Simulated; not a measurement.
System: HfN (Fm-3m), space group Fm-3m.

Symmetry: Fm-3m, No. 225, cubic system. Conventional cell: a = 4.501 Å, b = 4.501 Å, c = 4.501 Å, α = 90.00°, β = 90.00°, γ = 90.00°. Nearest to Hf lie 6 N at 2.25 Å. N has 6 Hf at 2.25 Å nearest. Farther neighbours and most contacts between anions are not listed.

```
Hf N
1.0
     0.00000    2.25073    2.25073
     2.25073    0.00000    2.25073
     2.25073    2.25073    0.00000
Hf N
1 1
Direct
  0.00000 0.00000 0.00000
  0.50000 0.50000 0.50000
```

Level of theory: DFT PBEsol, scalar-relativistic, plane waves, PAW. Settings: cutoff 420 eV, 20×20×20 k-mesh, Methfessel-Paxton occupations, smearing width 0.2 eV. With no gap, or one that is small against the smearing, the frequencies hang on the k mesh and the smearing, most of all near Kohn anomalies. The phonon runs are without spin polarisation, although the cell has an odd electron count. Spin-orbit coupling is left out, which can matter for the heavy elements here.

Patterns of degenerate modes are one choice out of their space.

The database entry behind the starting cell differs from later determinations by our own check (about 0.3 % short), so it need not match the best structure at ambient conditions.

Question: Predict the vibrational modes at Γ.

2 atoms give 6 modes, of which three are translations at zero and 3 are optical. In the optical mode the centre of mass rests, so N takes the share M(Hf)/(M(N) + M(Hf)) = 93 % of the kinetic energy. The highest mode in this list at Γ lies at 503.1 cm⁻¹.

Modes at Γ, with each element's share of the kinetic energy:

```
mode  frequency (cm⁻¹)  symmetry  Hf %  N %
   1               0.0  acoustic    93    7
   2               0.0  acoustic    93    7
   3               0.0  acoustic    93    7
   4             503.1       T1u     7   93
   5             503.1       T1u     7   93
   6             503.1       T1u     7   93
```

Displacements in mode 6 (503.1 cm⁻¹), the largest set to 1:
```
Hf1  0.00  0.00 -0.08
N2   0.00  0.04  1.00
```

Measured cost: 42 s on 4 threads of Arm Neoverse N1, shared host (DFPT phonons, PBEsol, HfN, 2 atoms, k-mesh 20×20×20, cutoff 420 eV).

[Logs are printed without paths, hosts, clocks, repeated set-up lines and the standing remarks that a program may print on its own settings, such as how far it seeks lower states.]

[Hosts, paths, dates, database ids (printed as entryN), source tags and the programs' standing remarks are cut or masked in the printed files.]
